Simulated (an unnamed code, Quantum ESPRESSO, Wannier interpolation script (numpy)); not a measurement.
**VS2: intrinsic Hall effects**

How large a transverse current does the Berry curvature of VS2 drive, and how does it follow the filling?

Main program and level: unnamed code; PBE with U = 3.2 eV on V, plane waves, spinors with spin–orbit coupling; Wannier interpolation.

### 1. The starting structure

The structure is trigonal, space group P-3m1 (No. 164). Conventional cell: a = 3.270 Å, b = 3.270 Å, c = 5.933 Å, α = 90.00°, β = 90.00°, γ = 120.00°. Nearest to V lie 6 S at 2.36 Å. S has 3 V at 2.36 Å nearest. Farther neighbours and most contacts between anions are not listed.

The cell is taken from the Materials Project. The cell comes from a database of computed structures and need not be a phase that has been made.

### 2. The state with spin–orbit coupling

Without spin–orbit coupling the anomalous Hall conductivity of a collinear magnet vanishes, so the run uses two-component states. It also sets the energy scale for the windows of the Wannier step. With the coupling on, the direction of the moments lowers the symmetry and decides which components may be finite. A path through the zone is solved too, as a test for the model.

Starting order: parallel moments, majority spin along (0.00, 0.00, 1.00).

The input, input.yaml:

```yaml
crystal:
  lattice:
    - [3.2696652275, 0.0, 0.0]
    - [-1.6348326138, 2.8316131489, 0.0]
    - [0.0, 0.0, 5.93307177]
  atoms:
    - { symbol: V, position: [0.0, 0.0, 0.0], spin: 2.0, spin_axis: [0.0, 0.0, 1.0] }
    - { symbol: S, position: [0.66666667, 0.33333333, 0.76062333] }
    - { symbol: S, position: [0.33333333, 0.66666667, 0.23937667] }
kpoints:
  mp_grid: { grid: [7, 7, 4] }
  band_path:
    path:
      - [0.0, 0.0, 0.0]
      - [0.5, 0.0, 0.0]
      - [0.3333333333, 0.3333333333, 0.0]
      - [0.0, 0.0, 0.0]
      - [0.0, 0.0, 0.5]
      - [0.5, 0.0, 0.5]
    npoints: 15
scf:
  occupations: { method: fermi_dirac, width: 0.05 }
  n_extra_bands: 13
  max_iter: 120
hamiltonian:
  xc: pbe
  pseudopotentials: { kind: nc_fr }
  hubbard: { sites: [{ species: V, l: d, u_eff: 3.2 }] }
magnetization:
  noncollinear: true
  spin_orbit: true
basis:
  ecutwfc: 910.0
output:
  write_bands: true
  eigenvalues: true
checkpoint:
  write: ck
```

The run is started by

```
$ dft run input.yaml --threads 4 --pin off --max-ram 9216MiB --backend cpu --events-out ev --progress --plain --runs-dir out
```

Numbers of over 12 decimals in the logs are rounded to 6 here.

The program printed:

```text
Warning: basis.ecutwfc = 910 eV is below the records' recommended 1142.878222 eV, and the density's cutoff is lower with it unless basis.ecutrho_ratio is high enough to keep the records' density cutoff: compare with a run at a higher cutoff
scf.n_extra_bands = 13 over 25 filled bands (N_el = 25.0): the run solves 38 bands
Engine: dft, aarch64-unknown-linux-gnu
Pseudopotentials: kind: nc_fr
Pseudopotential: V, nc_fr, valence charge 13, recommended cutoff 1142.878222 eV (normal), V.nc_fr.paw (PseudoDojo's, or run here from an input of PseudoDojo's: the run reads no file of this project's for it)
Pseudopotential: S, nc_fr, valence charge 6, recommended cutoff 707.496042 eV (normal), S.nc_fr.paw (PseudoDojo's, or run here from an input of PseudoDojo's: the run reads no file of this project's for it)
Functional definition: PBE
  parameter kappa = 0.804
  parameter beta = 0.066725
  exchange = pbe_x(kappa = kappa, mu = beta*pi^2/3)
  correlation = pbe_c(beta = beta)
Crystal: 3 atoms, lattice volume = 54.931 Å³
Basis set: ecut = 910 eV, 3365 PW (Γ)
Bands: 38, of which v1, the nominal top of the filled ones, is band 25 counted from 1 (24 counted from 0)
Symmetry: 6 space group operations + 6 with time reversal
Magnetic group: BNS 164.89 (UNI 1319), of the structure as read, at distance tolerance 3.8e-5 Å
k-points: 28 of 196 (time reversal used)
Projection manifold: j_resolved (fully-relativistic pseudo-atomic orbitals)
Non-local potential: V, projectors of the file, l = 0: 2, l = 1: 4, l = 2: 4
Non-local potential: S, projectors of the file, l = 0: 2, l = 1: 4, l = 2: 4
Initial density: superposition of atomic densities (chi_scale 0.1, normalization cell, long waves kept (reshape's long-wave potential 0.05 eV rms))
Starting moments: Σ|m| = 2 μB on 1 of 3 sites
Initial wavefunctions: pseudopotential atomic-orbital guess
Functional: x = pbe(κ = 0.804, μ = 0.219515), c = pbe(β = 0.066725)
SCF iter   1: F=—  HF=-2608.277839 eV  |F-HF|=—  |Δ(HF+E_count)|=         —  Δρ=6.02e-2  dr2=2.55e0  dr2_m=4.57e-1  ethr=3.10e-3  |M|=1.14e0 ∫|m|=2.22e0 μB  |m|>n=0.0e0 m-floor=0.0e0 τ_xc=0.0e0 mc-row=0.0e0  β_m=0.30  ⟨swp⟩=9.6  Hψ=7322  notcnv=0  defer=35
preconditioner: auto → Kerker (q_TF=auto, 2.393 Å⁻¹)  [metal: Δε(μ)=0.010 eV  Ē_g=9.218 eV  σ=0.050 eV  W_gap=0.05  n_scr=10 (ndim 8)  ℏωp=20.7 eV  f_vac=0.002  D(μ)=1.62/eV (n_scr^D=10)]
spin=Noncollinear: Kerker preconditioning applied to the charge; magnetization (m_x, m_y, m_z) channels mix plain (no charge-response kernel on spin).
SCF iter   2: F=—  HF=-2608.241988 eV  |F-HF|=—  |Δ(HF+E_count)|=   3.59e-2  Δρ=4.51e-2  dr2=1.70e0  dr2_m=2.56e-1  ethr=3.10e-3  |M|=1.10e0 ∫|m|=2.23e0 μB  |m|>n=0.0e0 m-floor=0.0e0 τ_xc=3.6e-4 mc-row=0.0e0  β_m=0.30  ⟨swp⟩=1.4  Hψ=1339  notcnv=0  defer=100
SCF iter   3: F=—  HF=-2607.982738 eV  |F-HF|=—  |Δ(HF+E_count)|=   2.59e-1  Δρ=3.47e-2  dr2=1.53e-1  dr2_m=1.51e-1  ethr=3.10e-3  |M|=1.08e0 ∫|m|=2.20e0 μB  |m|>n=0.0e0 m-floor=0.0e0 τ_xc=7.2e-4 mc-row=0.0e0  β_m=0.30  ⟨swp⟩=5.5  Hψ=2905  notcnv=0  defer=101
SCF iter   4: F=—  HF=-2608.027483 eV  |F-HF|=—  |Δ(HF+E_count)|=   4.47e-2  Δρ=2.49e-2  dr2=1.23e-1  dr2_m=7.80e-2  ethr=6.10e-4  |M|=1.08e0 ∫|m|=2.26e0 μB  |m|>n=0.0e0 m-floor=0.0e0 τ_xc=1.1e-3 mc-row=0.0e0  β_m=1.00  ⟨swp⟩=4.2  Hψ=2232  notcnv=0  defer=112
SCF iter   5: F=—  HF=-2608.071070 eV  |F-HF|=—  |Δ(HF+E_count)|=   4.36e-2  Δρ=5.63e-3  dr2=4.46e-2  dr2_m=2.48e-3  ethr=4.92e-4  |M|=1.08e0 ∫|m|=2.31e0 μB  |m|>n=0.0e0 m-floor=0.0e0 τ_xc=1.6e-3 mc-row=0.0e0  β_m=1.00  ⟨swp⟩=3.8  Hψ=2039  notcnv=0  defer=112
SCF iter   6: F=—  HF=-2608.080051 eV  |F-HF|=—  |Δ(HF+E_count)|=   8.98e-3  Δρ=3.78e-3  dr2=5.38e-3  dr2_m=8.63e-4  ethr=1.78e-4  |M|=1.07e0 ∫|m|=2.28e0 μB  |m|>n=0.0e0 m-floor=0.0e0 τ_xc=2.0e-3 mc-row=0.0e0  β_m=0.30  ⟨swp⟩=3.3  Hψ=1938  notcnv=0  defer=112
SCF iter   7: F=—  HF=-2608.089432 eV  |F-HF|=—  |Δ(HF+E_count)|=   9.38e-3  Δρ=3.39e-3  dr2=1.00e-2  dr2_m=6.76e-4  ethr=2.15e-5  |M|=1.08e0 ∫|m|=2.30e0 μB  |m|>n=0.0e0 m-floor=0.0e0 τ_xc=2.3e-3 mc-row=0.0e0  β_m=1.00  ⟨swp⟩=3.1  Hψ=1972  notcnv=0  defer=112
SCF iter   8: F=—  HF=-2608.094503 eV  |F-HF|=—  |Δ(HF+E_count)|=   5.07e-3  Δρ=1.41e-3  dr2=1.01e-3  dr2_m=2.55e-4  ethr=2.15e-5  |M|=1.08e0 ∫|m|=2.28e0 μB  |m|>n=0.0e0 m-floor=0.0e0 τ_xc=2.7e-3 mc-row=0.0e0  β_m=0.30  ⟨swp⟩=2.5  Hψ=1725  notcnv=0  defer=112
SCF iter   9: F=—  HF=-2608.097312 eV  |F-HF|=—  |Δ(HF+E_count)|=   2.81e-3  Δρ=2.12e-3  dr2=1.79e-4  dr2_m=5.69e-4  ethr=4.05e-6  |M|=1.08e0 ∫|m|=2.27e0 μB  |m|>n=0.0e0 m-floor=0.0e0 τ_xc=3.0e-3 mc-row=0.0e0  β_m=0.30  ⟨swp⟩=2.4  Hψ=1410  notcnv=0  defer=112
SCF iter  10: F=—  HF=-2608.099375 eV  |F-HF|=—  |Δ(HF+E_count)|=   2.06e-3  Δρ=2.50e-3  dr2=3.95e-4  dr2_m=7.87e-4  ethr=7.17e-7  |M|=1.08e0 ∫|m|=2.26e0 μB  |m|>n=0.0e0 m-floor=0.0e0 τ_xc=3.3e-3 mc-row=0.0e0  β_m=0.30  ⟨swp⟩=2.5  Hψ=1516  notcnv=0  defer=112
[...]
spin-set hold released at iteration 26 (site moments' squared step at or under half its running peak, from the soft ceiling on): the magnetisation degrees of freedom join the quasi-Newton model from the next iteration; the mixer history was flushed
SCF iter  27: F=—  HF=-2608.144094 eV  |F-HF|=—  |Δ(HF+E_count)|=   1.18e-2  Δρ=1.75e-2  dr2=2.91e-2  dr2_m=5.62e-3  ethr=7.17e-7  |M|=1.05e0 ∫|m|=2.06e0 μB  |m|>n=0.0e0 m-floor=0.0e0 τ_xc=5.7e-3 mc-row=0.0e0  β_m=0.47  ⟨swp⟩=4.0  Hψ=3211  notcnv=0  defer=112
SCF iter  28: F=—  HF=-2608.141813 eV  |F-HF|=—  |Δ(HF+E_count)|=   2.28e-3  Δρ=8.67e-3  dr2=9.26e-3  dr2_m=1.91e-3  ethr=7.17e-7  |M|=1.04e0 ∫|m|=2.04e0 μB  |m|>n=0.0e0 m-floor=0.0e0 τ_xc=6.1e-3 mc-row=0.0e0  β_m=0.63  ⟨swp⟩=3.6  Hψ=2915  notcnv=0  defer=112
SCF iter  29: F=—  HF=-2608.144240 eV  |F-HF|=—  |Δ(HF+E_count)|=   2.43e-3  Δρ=1.96e-3  dr2=3.91e-4  dr2_m=4.54e-4  ethr=7.17e-7  |M|=1.05e0 ∫|m|=2.02e0 μB  |m|>n=0.0e0 m-floor=0.0e0 τ_xc=6.8e-3 mc-row=0.0e0  β_m=0.82  ⟨swp⟩=4.1  Hψ=2969  notcnv=0  defer=112
SCF iter  30: F=—  HF=-2608.146747 eV  |F-HF|=—  |Δ(HF+E_count)|=   2.51e-3  Δρ=1.32e-3  dr2=8.50e-4  dr2_m=2.24e-4  ethr=7.17e-7  |M|=1.04e0 ∫|m|=1.98e0 μB  |m|>n=0.0e0 m-floor=0.0e0 τ_xc=8.2e-3 mc-row=0.0e0  β_m=0.91  ⟨swp⟩=3.2  Hψ=2074  notcnv=0  defer=112
SCF iter  31: F=—  HF=-2608.147471 eV  |F-HF|=—  |Δ(HF+E_count)|=   7.23e-4  Δρ=3.82e-4  dr2=5.22e-6  dr2_m=2.06e-5  ethr=7.17e-7  |M|=1.04e0 ∫|m|=1.95e0 μB  |m|>n=0.0e0 m-floor=0.0e0 τ_xc=9.8e-3 mc-row=0.0e0  β_m=0.95  ⟨swp⟩=3.1  Hψ=2328  notcnv=0  defer=112
SCF iter  32: F=—  HF=-2608.147454 eV  |F-HF|=—  |Δ(HF+E_count)|=   1.71e-5  Δρ=1.88e-4  dr2=4.50e-6  dr2_m=6.07e-6  ethr=2.09e-8  |M|=1.04e0 ∫|m|=1.94e0 μB  |m|>n=0.0e0 m-floor=0.0e0 τ_xc=1.1e-2 mc-row=0.0e0  β_m=0.98  ⟨swp⟩=4.0  Hψ=2610  notcnv=0  defer=112
SCF iter  33: F=—  HF=-2608.147468 eV  |F-HF|=—  |Δ(HF+E_count)|=   1.41e-5  Δρ=6.18e-5  dr2=1.08e-7  dr2_m=1.08e-6  ethr=1.80e-8  |M|=1.04e0 ∫|m|=1.94e0 μB  |m|>n=0.0e0 m-floor=0.0e0 τ_xc=1.1e-2 mc-row=0.0e0  β_m=0.99  ⟨swp⟩=3.0  Hψ=1993  notcnv=0  defer=112
SCF iter  34: F=—  HF=-2608.147476 eV  |F-HF|=—  |Δ(HF+E_count)|=   7.79e-6  Δρ=3.55e-5  dr2=4.76e-8  dr2_m=3.98e-7  ethr=4.00e-10  |M|=1.04e0 ∫|m|=1.93e0 μB  |m|>n=0.0e0 m-floor=0.0e0 τ_xc=1.3e-2 mc-row=0.0e0  β_m=0.99  ⟨swp⟩=15.6  Hψ=6469  notcnv=0
SCF iter  35: F=—  HF=-2608.147479 eV  |F-HF|=—  |Δ(HF+E_count)|=   3.14e-6  Δρ=3.26e-5  dr2=3.48e-7  dr2_m=1.72e-7  ethr=1.90e-10  |M|=1.04e0 ∫|m|=1.93e0 μB  |m|>n=0.0e0 m-floor=0.0e0 τ_xc=1.4e-2 mc-row=0.0e0  β_m=1.00  ⟨swp⟩=7.6  Hψ=4668  notcnv=0
SCF iter  36: F=-2608.147479 eV  HF=-2608.147479 eV  |F-HF|=3.76e-10  |Δ(HF+E_count)|=   5.98e-7  Δρ=5.22e-6  dr2=8.73e-9  dr2_m=3.79e-9  ethr=1.90e-10  |M|=1.04e0 ∫|m|=1.93e0 μB  |m|>n=0.0e0 m-floor=0.0e0 τ_xc=1.4e-2 mc-row=0.0e0  ⟨swp⟩=2.8  Hψ=4842  notcnv=0
SCF 1 converged in 36 iterations: F = -2608.147479 eV  dr2 = 8.73e-9
NSCF: frozen V_eff on 76 k-points
SCF converged after 36 iterations
Magnetization: |M| = 1.0391 μB,  M = (+0.0000, +0.0000, +1.0391) μB
Absolute magnetization: 1.9347 μB (∫|m|)
  site 0: m = (+0.0000, +0.0000, +1.2495) μB, |m| = 1.2495 μB  (R = 0.97 Å)
  site 1: m = (-0.0000, -0.0000, -0.1721) μB, |m| = 0.1721 μB  (R = 0.97 Å)
  site 2: m = (-0.0000, -0.0000, -0.1721) μB, |m| = 0.1721 μB  (R = 0.97 Å)
Free energy (F): -2608.147479 eV
Harris-Foulkes:  -2608.147479 eV  (|F-HF|=3.76e-10)
Internal energy: -2608.142348 eV  (E = F + TS)
E sigma→0 (E₀):  -2608.144914 eV
Entropy (-TS):   -0.005132 eV (-1.711 meV/atom)
Fermi energy:    8.368747 eV
--- Per-component energies (eV) ---
  E_band       = -245.597462
  E_kinetic    = 1035.491422
  E_local      = -2692.984190  (includes V_loc(G=0)·N_el)
  E_nonlocal   = 101.228746
  E_hartree    = 895.254528
  E_xc         = -484.462574
  E_vxc        = -479.793112  (∫ρ·V_xc dr)
  E_hubbard    = 2.906932  (on-site DFT+U / exact-exchange correction)
  E_vhub       = -0.053134  (the Hubbard potential's part of the band-sum identity)
  E_ewald      = -1465.577212
  E_smearing   = -0.005132  (= −TS)
  E_closure    = -0.000000  (closes the sum)
  Σ components = -2608.147479   (vs F -2608.147479, Δ=0.00e0)
--- Hubbard shell moments (per corrected site; Tr N, ν in electrons; μ in μ_B) ---
  shell 0: Tr N=3.6668  μ_S=(-0.0000, +0.0000, +1.5413)  μ_L=(+0.0000, +0.0000, -0.0198)  μ=(-0.0000, +0.0000, +1.5215)  ν=0.0329 along (-0.000, +0.000, +1.000)
--- Band table (eV; the first three rows and the last of 28) ---
  k-point 0: bands = [... 21 lower, 7.6874, 7.8142, 8.3779, 8.4530, 8.6714, 8.7481, 9.7152, 9.7231, ... 9 higher]
  k-point 1: bands = [... 21 lower, 7.6836, 7.6866, 8.3279, 8.4052, 8.6213, 8.6993, 9.7108, 9.7178, ... 9 higher]
  k-point 2: bands = [... 21 lower, 7.6679, 7.6839, 8.2803, 8.3586, 8.5742, 8.6523, 9.7099, 9.7161, ... 9 higher]
  k-point 27: bands = [... 21 lower, 5.7586, 5.8415, 5.9154, 7.0712, 8.6871, 8.7445, 10.2851, 10.4567, ... 9 higher]
Occupation matrices written to <dir>
```

Wall time 53 s (4 threads of Arm Neoverse V1, shared host); peak memory 1.2 GiB; 3.4 min of CPU time.

Reading the cycles: dr2 is the Hartree energy of the density residual (eV), the measure of convergence; HF is the Harris–Foulkes estimate of the energy, which meets the free energy F at convergence.

Read from the output:

```
Fermi energy  : 8.369 eV
magnetization : 1.039 μB
```

Spin moment about the atom, smooth weight 0.5 Å wide by atom:

| atom | x (μB) | y (μB) | z (μB) | size |
| --- | --- | --- | --- | --- |
| V1 | 0.00 | 0.00 | 1.22 | 1.22 |
| S2 | 0.00 | 0.00 | -0.12 | 0.12 |
| S3 | 0.00 | 0.00 | -0.12 | 0.12 |

The run ends ferromagnetic, in the typed pattern.

The cutoff lies under the one recommended for these potentials, to save time; total energies need not be converged at it.

### 3. Overlaps and projections

Hall sums need up to millions of k-points, far too many to solve directly. Wannier functions carry the Hamiltonian from a coarse mesh to any point. States in the frozen window are kept exactly on the mesh, and the wide outer window gives the s and p orbitals states to project on.

Trial orbitals: V 4s, V 3d, S 3s and S 3p (28 spinor functions). The windows are counted from the Fermi energy of the run before: outer to 13.5 eV above it, frozen to 3.0 eV.

input.yaml, the sections that differ from step 2:

```yaml
kpoints:
  mp_grid: { grid: [7, 7, 4] }
checkpoint:
  read: ck
  post_process_only: true
output:
  wannier:
    kmesh: [5, 5, 3]
    projections:
      - { species: V, l: s, shell: 4 }
      - { species: V, l: d, shell: 3 }
      - { species: S, l: s, shell: 3 }
      - { species: S, l: p, shell: 3 }
    seedname: w
    disentanglement:
      window: [-6.22, 21.84]
      frozen_window: [-6.22, 11.37]
      conv_tol: 1.0e-07
      mix: 1.0
    minimise: true
    conv_tol: 1.0e-05
    max_iter: 1500
    write_tb: true
    ahc: { kmesh: [15, 15, 9], sigma_tolerance_s_per_cm: 50.0 }
# crystal, scf, hamiltonian, magnetization, basis: as in step 2
```

The program printed:

```text
[...]
davidson cushion auto → off  (block headroom 13 ≥ Hubbard manifold empty extent 7; pin scf.eigensolver.cushion to override)
Crystal: 3 atoms, lattice volume = 54.931 Å³
Basis set: ecut = 910 eV, 3365 PW (Γ)
Bands: 38, of which v1, the nominal top of the filled ones, is band 25 counted from 1 (24 counted from 0)
Symmetry: 6 space group operations + 6 with time reversal
[...]
k-points: 28 of 196 (time reversal used)
Projection manifold: j_resolved (fully-relativistic pseudo-atomic orbitals)
[...]
Stability of the state it starts from, as read at its close in the noncollinear treatment: not read negative (Ritz values of 1 − χ₀K, real part plus size of imaginary part, from 0.14 to 0.23, by its mixing steps under the symmetry group of the SCF that read it)
Starting moments: Σ|m| = 2 μB on 1 of 3 sites; this step starts from the density that it was given
[...]
NSCF: frozen V_eff on 28 k-points
SCF 1: post-processed at a frozen density
[...]
WARN: eigensolver did not converge (k=3): 2 band(s) unlocked after 20 sweeps at ethr=1.87e-12 eV (storage-precision floor; scheduled 1.00e-12 eV) (lowest unlocked band 36, counted from 0; max residual 1.96e-4 eV among the unlocked bands, 1.96e-4 eV over every band; other slots of this pass that fall short are told together in one closing line; warning suppressed until the next SCF loop or pass starts)
WARN: eigensolver did not converge in 5 slots of this pass, the one above among them; of largest residual over every band (k=9): 2 band(s) unlocked (lowest unlocked band 36, counted from 0; max residual 1.26e-2 eV among the unlocked bands, 1.26e-2 eV over every band); of lowest unlocked band (k=3): band 36
the Wannier pass solved 15 of the 75 points of its mesh, and has the states at the others by symmetry: states obtained by the crystal's operations at points that were solved too leave a residual of 3.81e-13 eV (read by the count's bands and the next), within 8.33e-6 eV
[...]
post-processed at a frozen density (a non-self-consistent diagonalisation pass)
Frozen density: held to its close (this run's Kohn–Sham map moves it by 1.000 times the closing residual that it is held to, a close tighter than 2.5e-8 e/Å³ being held as that figure; up to 4 times is held)
Magnetization: |M| = 1.0391 μB,  M = (+0.0000, +0.0000, +1.0391) μB
Absolute magnetization: 1.9347 μB (∫|m|)
  site 0: m = (+0.0000, +0.0000, +1.2495) μB, |m| = 1.2495 μB  (R = 0.97 Å)
  site 1: m = (-0.0000, -0.0000, -0.1721) μB, |m| = 0.1721 μB  (R = 0.97 Å)
  site 2: m = (-0.0000, -0.0000, -0.1721) μB, |m| = 0.1721 μB  (R = 0.97 Å)
Free energy (F): -2608.147479 eV
[...]
Internal energy: -2608.142348 eV  (E = F + TS)
E sigma→0 (E₀):  -2608.144914 eV
Entropy (-TS):   -0.005132 eV (-1.711 meV/atom)
Fermi energy:    8.368747 eV
[...]
--- Hubbard shell moments (per corrected site; Tr N, ν in electrons; μ in μ_B) ---
[...]
--- Band table (eV; the first three rows and the last of 28) ---
  k-point 0: bands = [... 21 lower, 7.6874, 7.8142, 8.3779, 8.4530, 8.6714, 8.7481, 9.7152, 9.7231, ... 9 higher]
  k-point 1: bands = [... 21 lower, 7.6836, 7.6866, 8.3279, 8.4052, 8.6213, 8.6993, 9.7108, 9.7178, ... 9 higher]
  k-point 2: bands = [... 21 lower, 7.6679, 7.6839, 8.2803, 8.3586, 8.5742, 8.6523, 9.7099, 9.7161, ... 9 higher]
  k-point 27: bands = [... 21 lower, 5.7586, 5.8415, 5.9154, 7.0712, 8.6871, 8.7445, 10.2851, 10.4567, ... 9 higher]
Wannier search: line search 1 of at most 1500: gauge-dependent spread (as the search counts it) 8.4052455 Å², largest recent change 4.5e0 Å² and fall left 3.1e-2 Å² against conv_tol 1.0e-5 Å², 0 stops escaped
WARN: <dir> 1026 periodic images of 932 elements of H(R) lie 4.88e-4 to 1.95e-3 Å beyond their element's nearest image, near the 9.77e-4 Å window within which an element is shared among its images; whether they share it moves the interpolated H(k) by 1.9e-2 eV (Frobenius norm, root mean square over the Brillouin zone); at the model's own mesh points H(k) does not change
```

Wall time 35 s (4 threads); peak memory 0.98 GiB; 2.2 min of CPU time.

Numbers from this step:

* gauge-invariant spread: 28.79 Å²
* total spread: 33.78 Å²
* line searches of the spread: 64
* subspace iterations: 47
* mean miss of frozen states between mesh points: 0.003921 eV

w.ahc.toml

```text
mesh = [15, 15, 9]
sigma_tolerance_s_per_cm = 50.0
# the errors of sigma are of its sum over the zone: they say nothing of the Wannier model that is summed
dis_n_iter = 47
dis_converged = true
minimise_n_iter = 64
minimise_converged = true
minimise_end = "settled"
b_vectors_match_mmn = true
fermi_source = "both-meshes"

[[fermi]]
fermi_ev = 8.3749
sigma_source = "wannier-interpolation"
sigma_s_per_cm = [0.1302, 0.7306, 47.4822]

[fermi.scan]
fermi_ev = 8.3749
bz_sum = "stratified"
sigma_s_per_cm = [0.1302, 0.7306, 47.4822]
sigma_error_s_per_cm = [1.7127, 1.3273, 3.0022]
stratified_sigma_s_per_cm = [0.1302, 0.7306, 47.4822]
stratified_standard_error_s_per_cm = [1.7127, 1.3273, 3.0022]
near_crossing_error_s_per_cm = 10.5029
filled_states_min_max = [15, 17]
cells_refined = 0

[fermi.scan.terms_ang2]
omega_bar = [0.0002, 0.0002, 0.0000]
d_a = [-0.0015, 0.0000, 0.0008]
d_d = [0.0010, -0.0019, -0.1080]
```

The run warns that some states missed the solver's threshold; the test on the path below shows whether that reached the model.

(Continued in part 2 of 3.)

[Logs and program files are shortened in this print: banners, set-up blocks, solver, clock and traceback lines can be left out without a mark of their own.]

[Logs are printed without paths, hosts, clocks, repeated set-up lines and the standing remarks that a program may print on its own settings, such as how far it seeks lower states.]

[Hosts, paths, dates, database ids (printed as entryN), source tags and the programs' standing remarks are cut or masked in the printed files.]

[Where a cell is said to come from a database of computed structures, the database is the Materials Project.]

[Lattice constants of own cells that a recipe calls measured were typed without a cited source.]

[This study's Quantum ESPRESSO runs used version 7.5.]
